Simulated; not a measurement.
**Li9S3N (Pm-3m): S_i (8-fold void), q = +1**

Wanted: the geometry of S_i (8-fold void) at charge +1 in Li9S3N (Pm-3m), and the states that it brings. We take a cell of 104 host atoms with 1 S put in.

Calculated with an electronic-structure code; plane-wave PAW DFT, PBEsol; relaxation and single points of a defect supercell at fixed charge in a uniform background.

## 1. Starting point

The cell holds 105 atoms: 72 Li, 25 S and 8 N. Cell: a = 10.909 Å, b = 10.909 Å, c = 10.909 Å, α = 90.0°, β = 90.0°, γ = 90.0°. It derives from Li9S3N (space group Pm-3m). Nearest the centre at fractional (0.000, 0.000, 0.250): S105 at 0.00 Å, Li9 at 2.28 Å, Li53 at 2.28 Å, Li34 at 2.28 Å, Li81 at 2.28 Å, Li57 at 2.28 Å, Li30 at 2.28 Å, Li2 at 2.28 Å. The cell carries charge +1.

Known beforehand: the electronic dielectric constant, 4.54, and the static one, 11.18, from a response run on this crystal (DFPT, PBEsol) at that run's own cell.

The cell's shortest repeat is 10.9 Å.

The total moment is held at 1 μB.

## 2. Relaxing the atoms, PBEsol

Random displacements of about 0.05 Å break the site symmetry at the start, so that the relaxation can reach a distorted minimum if there is one. Forces are taken at one point at (¼, ¼, ¼). The cell holds 1 electron fewer than the neutral one, with a uniform background that keeps it neutral on the whole. The electron count is odd, so at least one spin is unpaired; this run locks the moment at 1 μB.

File qp1_M1.relax/input.yaml:

```yaml
crystal:
  lattice:
    - [5.45472802, 0.0, 0.0]
    - [0.0, 5.45472802, 0.0]
    - [0.0, 0.0, 5.45472802]
  atoms:
    - { symbol: Li, position: [0.78303726, 0.21696274, 0.78303726] }
    - { symbol: Li, position: [0.21696274, 0.21696274, 0.21696274] }
    - { symbol: Li, position: [0.78303726, 0.78303726, 0.78303726] }
    - { symbol: Li, position: [0.21696274, 0.78303726, 0.21696274] }
    - { symbol: Li, position: [0.78303726, 0.21696274, 0.21696274] }
    - { symbol: Li, position: [0.78303726, 0.78303726, 0.21696274] }
    - { symbol: Li, position: [0.5, 0.5, 0.5] }
    - { symbol: Li, position: [0.21696274, 0.78303726, 0.78303726] }
    - { symbol: Li, position: [0.21696274, 0.21696274, 0.78303726] }
    - { symbol: S, position: [0.5, 0.5, 0.0] }
    - { symbol: S, position: [0.0, 0.5, 0.5] }
    - { symbol: S, position: [0.5, 0.0, 0.5] }
    - { symbol: "N", position: [0.0, 0.0, 0.0] }
  supercell: [2, 2, 2]
  defects: [{ interstitial: { symbol: S, position: [0.0, 0.0, 0.25] } }]
total_charge: 1
basis:
  ecutwfc: 420
  xc_grid: 2
hamiltonian:
  xc: pbesol
kpoints:
  mp_grid: { grid: [1, 1, 1], shift: [0.25, 0.25, 0.25] }
magnetization:
  spin_polarized: true
  initial_magnetization: 1
  spin_locking: { lock_magnetization: hard }
scf:
  occupations: { method: fixed }
  max_iter: 100
output:
  forces: true
  charged_corrections: { epsilon: 4.54, static_epsilon: 11.18 }
relax:
  f_tol: 0.02
  max_steps: 80
  random_displacement: { amplitude: 0.05, seed: 7155 }
checkpoint:
  write: "../qp1_M1.relax.run"
  compress: false
  write_wavefunctions: true
  write_every: 100000
```

Run with:

```sh
dft run input.yaml --threads 4 --pin off --max-ram 7536MiB --backend cpu --events-out ev --progress --plain --runs-dir out
```

Numbers of over 12 decimals in the logs are rounded to 6 here.

The log of the run:

```text
[... repeated set-up lines and file paths are left out, and long positions are rounded to six places ...]
Engine: dft, aarch64-unknown-linux-gnu
Pseudopotentials: kind: paw
Pseudopotential: Li, paw, valence charge 3, recommended cutoff 420 eV (normal), Li.paw
Pseudopotential: S, paw, valence charge 6, recommended cutoff 420 eV (normal), S.paw
Pseudopotential: N, paw, valence charge 5, recommended cutoff 420 eV (normal), N.paw
Functional definition: PBEsol
  exchange = pbesol_x
  correlation = pbesol_c
Crystal: 105 atoms, lattice volume = 1298.402 Å³
Basis set: ecut = 420 eV, 25413 PW (Γ), exchange–correlation on 150×150×150 points (8 copies of the dense FFT grid, shifted against one another)
Bands: 308, of which v1, the nominal top of the filled ones, is band 203 counted from 1 (202 counted from 0)
Symmetry: 1 space group operations
k-points: 1
Non-local potential: Li, projectors of the file, l = 0: 3, l = 1: 2, l = 2: 1
Non-local potential: S, projectors of the file, l = 0: 2, l = 1: 2, l = 2: 2
Non-local potential: N, projectors of the file, l = 0: 2, l = 1: 2, l = 2: 1
PAW form: soft (Blöchl's): semilocal exchange-correlation on the pseudo side does not see the compensation charge
PAW frozen core: S, regenerated for the run's functional, and the local potential with it (the file was generated under x = pbe(κ = 0.804, μ = 0.219515), c = pbe(β = 0.066725))
PAW frozen core: N, regenerated for the run's functional, and the local potential with it (the file was generated under x = pbe(κ = 0.804, μ = 0.219515), c = pbe(β = 0.066725))
PAW one-centre angular grid: Li, 110 points (default); XC on 64 Gauss nodes
PAW one-centre angular grid: S, 110 points (default); XC on 64 Gauss nodes
PAW one-centre angular grid: N, 110 points (default); XC on 64 Gauss nodes
Initial density: superposition of atomic densities (chi_scale 0.1, normalization cell, long waves kept (reshape's long-wave potential 0.23 eV rms))
Starting moments: Σ|m| = 1 μB on 105 of 105 sites
Initial wavefunctions: pseudopotential atomic-orbital guess
Functional: x = pbesol(κ = 0.804, μ = 0.123457), c = pbesol(β = 0.046)
SCF iter   1: F=—  HF=-39893.455479 eV  |F-HF|=—  |Δ(HF+E_count)|=         —  Δρ=2.35e-2 (↑2.17e-2 ↓2.35e-2)  dr2=6.12e1  dr2_m=9.67e-2  M=1.000 μB ∫|m|=1.007 μB  β_m=0.30  ethr=3.10e-3  ⟨swp⟩=5.0  Hψ=1856  notcnv=0  defer=202
preconditioner: auto → Resta (q_TF=auto, 2.247 Å⁻¹)  ε∞=3.2  [insulator: Δε(μ)=0.248 eV  Ē_g=11.109 eV  n_scr=250 (ndim 8)  ℏωp=16.6 eV  f_vac=0.000  ε∞_Penn≈3.2]
spin=Collinear: Resta preconditioning applied to the charge; magnetization (m = ρ↑ − ρ↓) channel mixes plain (no charge-response kernel on spin).
SCF iter   2: F=—  HF=-39881.123998 eV  |F-HF|=—  |Δ(HF+E_count)|=    1.23e1  Δρ=1.37e-2 (↑1.24e-2 ↓1.37e-2)  dr2=1.75e1  dr2_m=5.57e-2  M=1.000 μB ∫|m|=1.014 μB  β_m=0.43  ethr=3.10e-3  ⟨swp⟩=3.0  Hψ=900  notcnv=0  defer=205
SCF iter   3: F=—  HF=-39878.331533 eV  |F-HF|=—  |Δ(HF+E_count)|=    2.79e0  Δρ=1.11e-2 (↑1.10e-2 ↓1.11e-2)  dr2=9.52e0  dr2_m=1.54e-2  M=1.000 μB ∫|m|=1.043 μB  β_m=0.58  ethr=3.10e-3  ⟨swp⟩=2.5  Hψ=867  notcnv=0  defer=205
SCF iter   4: F=—  HF=-39878.644825 eV  |F-HF|=—  |Δ(HF+E_count)|=   3.13e-1  Δρ=1.09e-2 (↑1.08e-2 ↓1.09e-2)  dr2=1.12e1  dr2_m=5.72e-3  M=1.000 μB ∫|m|=1.062 μB  β_m=0.47  ethr=2.35e-3  ⟨swp⟩=2.0  Hψ=899  notcnv=0  defer=205
SCF iter   5: F=—  HF=-39876.891722 eV  |F-HF|=—  |Δ(HF+E_count)|=    1.75e0  Δρ=5.69e-3 (↑5.65e-3 ↓5.69e-3)  dr2=3.77e0  dr2_m=7.23e-4  M=1.000 μB ∫|m|=1.080 μB  β_m=0.53  ethr=2.35e-3  ⟨swp⟩=2.0  Hψ=684  notcnv=0  defer=206
SCF iter   6: F=—  HF=-39876.748589 eV  |F-HF|=—  |Δ(HF+E_count)|=   1.43e-1  Δρ=4.97e-3 (↑4.92e-3 ↓4.97e-3)  dr2=2.38e0  dr2_m=1.10e-2  M=1.000 μB ∫|m|=1.085 μB  β_m=0.56  ethr=9.31e-4  ⟨swp⟩=2.0  Hψ=467  notcnv=0  defer=206
SCF iter   7: F=—  HF=-39876.619473 eV  |F-HF|=—  |Δ(HF+E_count)|=   1.29e-1  Δρ=4.59e-3 (↑3.83e-3 ↓4.59e-3)  dr2=1.29e0  dr2_m=5.66e-2  M=1.000 μB ∫|m|=1.117 μB  β_m=0.78  ethr=5.88e-4  ⟨swp⟩=1.5  Hψ=633  notcnv=0  defer=204
SCF iter   8: F=—  HF=-39876.709120 eV  |F-HF|=—  |Δ(HF+E_count)|=   8.96e-2  Δρ=5.59e-3 (↑5.59e-3 ↓5.47e-3)  dr2=2.88e0  dr2_m=5.18e-3  M=1.000 μB ∫|m|=1.139 μB  β_m=0.59  ethr=3.19e-4  ⟨swp⟩=2.0  Hψ=570  notcnv=0  defer=205
SCF iter   9: F=—  HF=-39876.605242 eV  |F-HF|=—  |Δ(HF+E_count)|=   1.04e-1  Δρ=4.70e-3 (↑2.47e-3 ↓4.70e-3)  dr2=1.60e-1  dr2_m=1.43e-1  M=1.000 μB ∫|m|=2.261 μB  β_m=0.80  ethr=3.19e-4  ⟨swp⟩=1.0  Hψ=632  notcnv=0  defer=202
SCF iter  10: F=—  HF=-39876.665321 eV  |F-HF|=—  |Δ(HF+E_count)|=   6.01e-2  Δρ=3.99e-3 (↑3.02e-3 ↓3.99e-3)  dr2=5.65e-2  dr2_m=1.38e-1  M=1.000 μB ∫|m|=2.548 μB  β_m=0.58  ethr=3.95e-5  ⟨swp⟩=2.5  Hψ=679  notcnv=0  defer=204
SCF iter  11: F=—  HF=-39876.715313 eV  |F-HF|=—  |Δ(HF+E_count)|=   5.00e-2  Δρ=3.03e-3 (↑2.38e-3 ↓3.03e-3)  dr2=4.98e-2  dr2_m=7.64e-2  M=1.000 μB ∫|m|=2.502 μB  β_m=0.18  ethr=1.39e-5  ⟨swp⟩=3.0  Hψ=682  notcnv=0  defer=207
SCF iter  12: F=—  HF=-39876.743553 eV  |F-HF|=—  |Δ(HF+E_count)|=   2.82e-2  Δρ=2.27e-3 (↑2.27e-3 ↓2.14e-3)  dr2=4.12e-2  dr2_m=4.72e-2  M=1.000 μB ∫|m|=2.545 μB  β_m=0.11  ethr=1.23e-5  ⟨swp⟩=3.0  Hψ=790  notcnv=0  defer=207
SCF iter  13: F=—  HF=-39876.775999 eV  |F-HF|=—  |Δ(HF+E_count)|=   3.24e-2  Δρ=1.66e-3 (↑1.66e-3 ↓1.23e-3)  dr2=3.33e-2  dr2_m=1.78e-2  M=1.000 μB ∫|m|=2.639 μB  β_m=0.11  ethr=1.02e-5  ⟨swp⟩=3.0  Hψ=791  notcnv=0  defer=207
SCF iter  14: F=—  HF=-39876.787431 eV  |F-HF|=—  |Δ(HF+E_count)|=   1.14e-2  Δρ=1.29e-3 (↑9.31e-4 ↓1.29e-3)  dr2=3.11e-2  dr2_m=9.28e-3  M=1.000 μB ∫|m|=2.804 μB  β_m=0.35  ethr=8.23e-6  ⟨swp⟩=3.0  Hψ=875  notcnv=0  defer=207
SCF iter  15: F=—  HF=-39876.793368 eV  |F-HF|=—  |Δ(HF+E_count)|=   5.94e-3  Δρ=3.44e-4 (↑3.44e-4 ↓1.90e-4)  dr2=2.26e-3  dr2_m=3.82e-4  M=1.000 μB ∫|m|=2.754 μB  β_m=0.53  ethr=7.69e-6  ⟨swp⟩=3.0  Hψ=791  notcnv=0  defer=207
SCF iter  16: F=—  HF=-39876.792515 eV  |F-HF|=—  |Δ(HF+E_count)|=   8.53e-4  Δρ=2.35e-4 (↑2.35e-4 ↓1.03e-4)  dr2=1.18e-3  dr2_m=1.50e-4  M=1.000 μB ∫|m|=2.762 μB  β_m=0.69  ethr=5.59e-7  ⟨swp⟩=2.0  Hψ=777  notcnv=0  defer=204
SCF iter  17: F=—  HF=-39876.792560 eV  |F-HF|=—  |Δ(HF+E_count)|=   4.50e-5  Δρ=9.08e-5 (↑9.08e-5 ↓7.64e-5)  dr2=4.25e-4  dr2_m=2.98e-5  M=1.000 μB ∫|m|=2.773 μB  β_m=0.62  ethr=2.92e-7  ⟨swp⟩=2.0  Hψ=678  notcnv=0  defer=204
SCF iter  18: F=—  HF=-39876.792525 eV  |F-HF|=—  |Δ(HF+E_count)|=   3.53e-5  Δρ=5.14e-5 (↑3.61e-5 ↓5.14e-5)  dr2=6.58e-5  dr2_m=1.19e-5  M=1.000 μB ∫|m|=2.774 μB  β_m=0.71  ethr=1.05e-7  ⟨swp⟩=2.0  Hψ=675  notcnv=0  defer=205
[...]
relax step   2: F+E_penalty+E_count = -39877.83668820 eV  Δ(F+E_penalty+E_count) = -1.044e0 eV  max|allowed force component| = 5.537e-1 eV/Å  Δτ_max = 0.1211 Å  (8 SCF iters, dr2 threshold 1.00e-4 eV, accepted)
relax step   3: F+E_penalty+E_count = -39878.09218267 eV  Δ(F+E_penalty+E_count) = -2.555e-1 eV  max|allowed force component| = 8.750e-2 eV/Å  Δτ_max = 0.0882 Å  (9 SCF iters, dr2 threshold 1.92e-5 eV, accepted)
relax step   4: F+E_penalty+E_count = -39878.09443423 eV  Δ(F+E_penalty+E_count) = -2.252e-3 eV  max|allowed force component| = 2.502e-2 eV/Å  Δτ_max = 0.0246 Å  (8 SCF iters, dr2 threshold 4.78e-7 eV, accepted)
SCF iter   1: F=—  HF=-39878.097256 eV  |F-HF|=—  |Δ(HF+E_count)|=         —  Δρ=2.10e-4 (↑1.93e-4 ↓2.10e-4)  dr2=2.03e-3  dr2_m=6.12e-5  M=1.000 μB ∫|m|=2.816 μB  β_m=0.30  ethr=8.56e-6  ⟨swp⟩=4.5  Hψ=998  notcnv=0  defer=207
SCF iter   2: F=—  HF=-39878.097056 eV  |F-HF|=—  |Δ(HF+E_count)|=   2.00e-4  Δρ=1.38e-4 (↑1.22e-4 ↓1.38e-4)  dr2=6.16e-4  dr2_m=3.33e-5  M=1.000 μB ∫|m|=2.816 μB  β_m=0.44  ethr=5.01e-7  ⟨swp⟩=2.0  Hψ=673  notcnv=0  defer=207
SCF iter   3: F=—  HF=-39878.097054 eV  |F-HF|=—  |Δ(HF+E_count)|=   1.02e-6  Δρ=7.18e-5 (↑7.18e-5 ↓6.36e-5)  dr2=2.18e-4  dr2_m=1.02e-5  M=1.000 μB ∫|m|=2.816 μB  β_m=0.47  ethr=1.52e-7  ⟨swp⟩=2.0  Hψ=675  notcnv=0  defer=202
SCF iter   4: F=—  HF=-39878.097060 eV  |F-HF|=—  |Δ(HF+E_count)|=   5.73e-6  Δρ=5.21e-5 (↑5.21e-5 ↓2.59e-5)  dr2=1.14e-4  dr2_m=4.50e-6  M=1.000 μB ∫|m|=2.816 μB  β_m=0.40  ethr=5.39e-8  ⟨swp⟩=2.0  Hψ=675  notcnv=0  defer=202
SCF iter   5: F=—  HF=-39878.097050 eV  |F-HF|=—  |Δ(HF+E_count)|=   1.07e-5  Δρ=1.03e-5 (↑1.03e-5 ↓9.45e-6)  dr2=5.96e-6  dr2_m=1.79e-7  M=1.000 μB ∫|m|=2.816 μB  β_m=0.51  ethr=2.83e-8  ⟨swp⟩=2.0  Hψ=631  notcnv=0  defer=202
SCF iter   6: F=—  HF=-39878.096141 eV  |F-HF|=—  |Δ(HF+E_count)|=   9.08e-4  Δρ=3.96e-6 (↑3.96e-6 ↓3.82e-6)  dr2=7.14e-7  dr2_m=2.10e-8  M=1.000 μB ∫|m|=2.816 μB  β_m=0.56  ethr=1.47e-9  ⟨swp⟩=2.0  Hψ=675  notcnv=0  defer=202
SCF iter   7: F=—  HF=-39878.096141 eV  |F-HF|=—  |Δ(HF+E_count)|=   1.17e-7  Δρ=1.98e-6 (↑1.86e-6 ↓1.98e-6)  dr2=1.41e-7  dr2_m=4.86e-9  M=1.000 μB ∫|m|=2.816 μB  β_m=0.59  ethr=1.76e-10  ⟨swp⟩=2.0  Hψ=675  notcnv=0  defer=202
iter 8 did not close the SCF: its close was put off for a magnetic moment that had not settled (scf_convergence_deferred on its scf_iter line)
SCF iter   8: F=-39878.096141 eV  HF=-39878.096141 eV  |F-HF|=4.02e-9  |Δ(HF+E_count)|=   4.46e-8  Δρ=7.96e-7 (↑6.39e-7 ↓7.96e-7)  dr2=1.61e-8  dr2_m=1.51e-9  M=1.000 μB ∫|m|=2.816 μB  β_m=0.67  ethr=2.47e-11  ⟨swp⟩=3.0  Hψ=1290  notcnv=0
SCF iter   9: F=-39878.096141 eV  HF=-39878.096141 eV  |F-HF|=1.28e-9  |Δ(HF+E_count)|=   9.51e-9  Δρ=2.65e-7 (↑1.98e-7 ↓2.65e-7)  dr2=2.50e-9  dr2_m=1.85e-10  M=1.000 μB ∫|m|=2.816 μB  ethr=3.97e-12  ⟨swp⟩=1.0  Hψ=1369  notcnv=0
SCF 5 converged in 9 iterations: F = -39878.096141 eV  dr2 = 2.50e-9
relax step   5: F+E_penalty+E_count = -39878.09614149 eV  Δ(F+E_penalty+E_count) = -1.707e-3 eV  max|allowed force component| = 1.068e-2 eV/Å  Δτ_max = 0.0137 Å  (9 SCF iters, accepted)
NSCF: frozen V_eff on 1 k-points
the band table was solved once a step of the walk had ended and its energy, with any forces and stress, was formed, with the checks that follow a solve (2981 applications of the Hamiltonian). They found nothing against the state; [...]
SCF converged after 9 iterations
Stability checked in part: among states of this total moment the steps that led to this state did not find it unstable. No probe was made; neither looks for a lower state of another moment (fixed_total_moment; see scf.lower_state_search)
Magnetization: 1.0000 μB (203.0000 up, 202.0000 down)
Absolute magnetization: 2.8135 μB (∫|ρ↑−ρ↓|, with the PAW one-centre terms)
Spin contamination: 0.9768 ħ² per cell (⟨S²⟩ above its minimum at these occupations)
Per-site moments (μB) at R_I (Å): [(0.00143831, 0.844386), (0.00150802, 0.879430), (0.000196827, 0.842108), [... 102 left out ...]
Free energy (F): -39878.096141 eV
Harris-Foulkes:  -39878.096141 eV  (|F-HF|=1.28e-9)
Internal energy: -39878.096141 eV  (E = F + TS)
E sigma→0 (E₀):  -39878.096141 eV
Fermi energy:    4.054806 (↑ 3.966351, ↓ 4.054806) eV
--- Per-component energies (eV) ---
  E_band       = -5906.024924
  E_kinetic    = 5357.222689
  E_local      = -12739.096512  (includes V_loc(G=0)·N_el)
  E_nonlocal   = -1304.405684
  E_hartree    = 3872.500287
  E_xc         = -3690.912528
  E_vxc        = -3847.616342  (∫ρ·V_xc dr)
  E_paw        = -16994.673668  (= ΣΔE_a)
  E_vpaw       = -1117.132262  (= ΣTr[D̂ρ^β])
  E_aug_tail   = 0.002038  (compensation charges beyond the density's cutoff)
  E_ewald      = -14380.506287
  E_core_change = 1.773523  (= ΣΔE_core)
  E_smearing   = -0.000000  (= −TS)
  E_closure    = 0.000000  (closes the sum)
  E_deformation_potential = 14.221797  (in the stress; not in F)
  Σ components = -39878.096141   (vs F -39878.096141, Δ=0.00e0)
--- Forces (eV/Å), atoms counted from 1 ---
  atom   1  Li    -0.00006577     0.00262503    -0.00042821
  atom   2  Li    -0.00300912     0.00072852     0.00339943
  [... 6 atoms left out ...]
  atom   9  Li     0.00564732     0.00598554     0.00536759
  [... 20 atoms left out ...]
  atom  30  Li     0.00486253    -0.00559016    -0.00303598
  [... 3 atoms left out ...]
  atom  34  Li    -0.00348368    -0.00151362    -0.00287482
  [... 2 atoms left out ...]
  atom  37  S     -0.00051718     0.00147980    -0.00402930
  [... 15 atoms left out ...]
  atom  53  Li    -0.00286678     0.00167070    -0.00058359
  [... 3 atoms left out ...]
  atom  57  Li     0.00407748    -0.00003913     0.00805998
  [... 23 atoms left out ...]
  atom  81  Li     0.00360148     0.00142745    -0.00682556
  [... 2 atoms left out ...]
  atom  84  Li    -0.00669507    -0.00428677    -0.00403919
  [... 20 atoms left out ...]
  atom 105  S     -0.00737944     0.00046508     0.00106997
  max |Σ_I F_I| component: 6.14e-6 eV/Å
--- Charged-cell corrections in eV (Makov–Payne, q = +1.000 e, ε = 11.180) ---
  F (periodic)     = -39878.096141  (uncorrected; the corrections below are reported, never added to it)
  E_corr1          = +0.167487  (monopole, q²α_M/2εL)
  F Makov-Payne    = -39877.928654  (F + E_corr1; no measured alignment; for a localised charge, not one spread in a band: unchecked)
  no potential alignment in this run, which stands beside a crystal: run the host's input off dft write-host-input, and read the two finished runs by dft place-levels (neither reads a slab, a wire or a sheet, whose cell leaves a vacuum)
--- Band table (eV) ---
  k-point 0 ↑: bands = ["-41.3666", "-41.3653", "-41.3641", "-41.3622", [... 300 left out ...] "11.9596", "11.9828", "12.0005", "12.0208"]
  k-point 0 ↓: bands = ["-41.3671", "-41.3657", "-41.3643", "-41.3625", [... 300 left out ...] "11.9689", "11.9893", "12.0134", "12.0334"]
--- Relaxed structure (5 steps of the walk, 5 accepted, 0 SCFs on fresh bases) ---
  F+E_penalty+E_count = -39878.09614149 eV   max|allowed force component| = 1.068e-2 eV/Å
  atoms:
    - { symbol: Li, position: [0.393055, 0.109883, 0.393795] }
    - { symbol: Li, position: [0.112644, 0.113107, 0.100728] }
    [... 6 atoms left out ...]
    - { symbol: Li, position: [0.111745, 0.112013, 0.398037] }
    [... 20 atoms left out ...]
    - { symbol: Li, position: [0.112542, 0.887546, 0.101601] }
    [... 3 atoms left out ...]
    - { symbol: Li, position: [0.112639, 0.887348, 0.399150] }
    [... 2 atoms left out ...]
    - { symbol: S, position: [7.748279154581496e-5, 0.737216, 0.250921] }
    [... 15 atoms left out ...]
    - { symbol: Li, position: [0.887136, 0.112361, 0.399013] }
    [... 3 atoms left out ...]
    - { symbol: Li, position: [0.886888, 0.112317, 0.101243] }
    [... 23 atoms left out ...]
    - { symbol: Li, position: [0.886872, 0.886745, 0.399886] }
    [... 2 atoms left out ...]
    - { symbol: Li, position: [0.888006, 0.887665, 0.102476] }
    [... 20 atoms left out ...]
    - { symbol: S, position: [-4.5535433322687204e-5, -0.000133, 0.250267] }
```

Elapsed: 4.3 min, on 4 threads of Arm Neoverse V2, shared host; peak memory 4.1 GiB.

Relaxation path:

```tsv
step	energy less that of the first step (eV)	largest force component (eV/Å)
1	0.0000	1.3347
2	-1.0442	0.5537
3	-1.2996	0.0875
4	-1.3019	0.0250
5	-1.3036	0.0107
```

The atoms that moved most (Å, from the sites as typed, ahead of the random displacement, the mean shift of all atoms taken out):

```tsv
atom	dx	dy	dz	length
N13	0.004	0.008	-0.142	0.143
N26	-0.008	-0.007	0.142	0.142
S12	0.139	-0.002	-0.006	0.139
S37	0.003	-0.138	0.007	0.138
S11	-0.003	0.137	-0.007	0.137
S64	-0.136	0.002	0.006	0.136
Li81	-0.049	-0.051	0.088	0.113
Li2	0.047	0.052	-0.087	0.112
```

The largest force component ends at 0.0107 eV/Å, within the tolerance of 0.02 eV/Å. The energy fell by 1.30 eV, counted from the randomly displaced start.

Neighbours of S105 at the end:

```tsv
atom	distance (Å)
Li9	2.363
Li84	2.364
Li30	2.375
Li53	2.378
Li34	2.378
Li57	2.381
Li2	2.387
Li81	2.389
```

(Part 1 of 2 ends here.)

[Logs are printed without paths, hosts, clocks, repeated set-up lines and the standing remarks that a program may print on its own settings, such as how far it seeks lower states.]

[Hosts, paths, dates, database ids (printed as entryN), source tags and the programs' standing remarks are cut or masked in the printed files.]

[A defect's name tells the site on which it was built; relaxed atoms can leave that site.]

[For some hosts the program warned that the k-mesh of the response run may be too coarse for force constants and the static dielectric constant; such warnings are not shown here.]
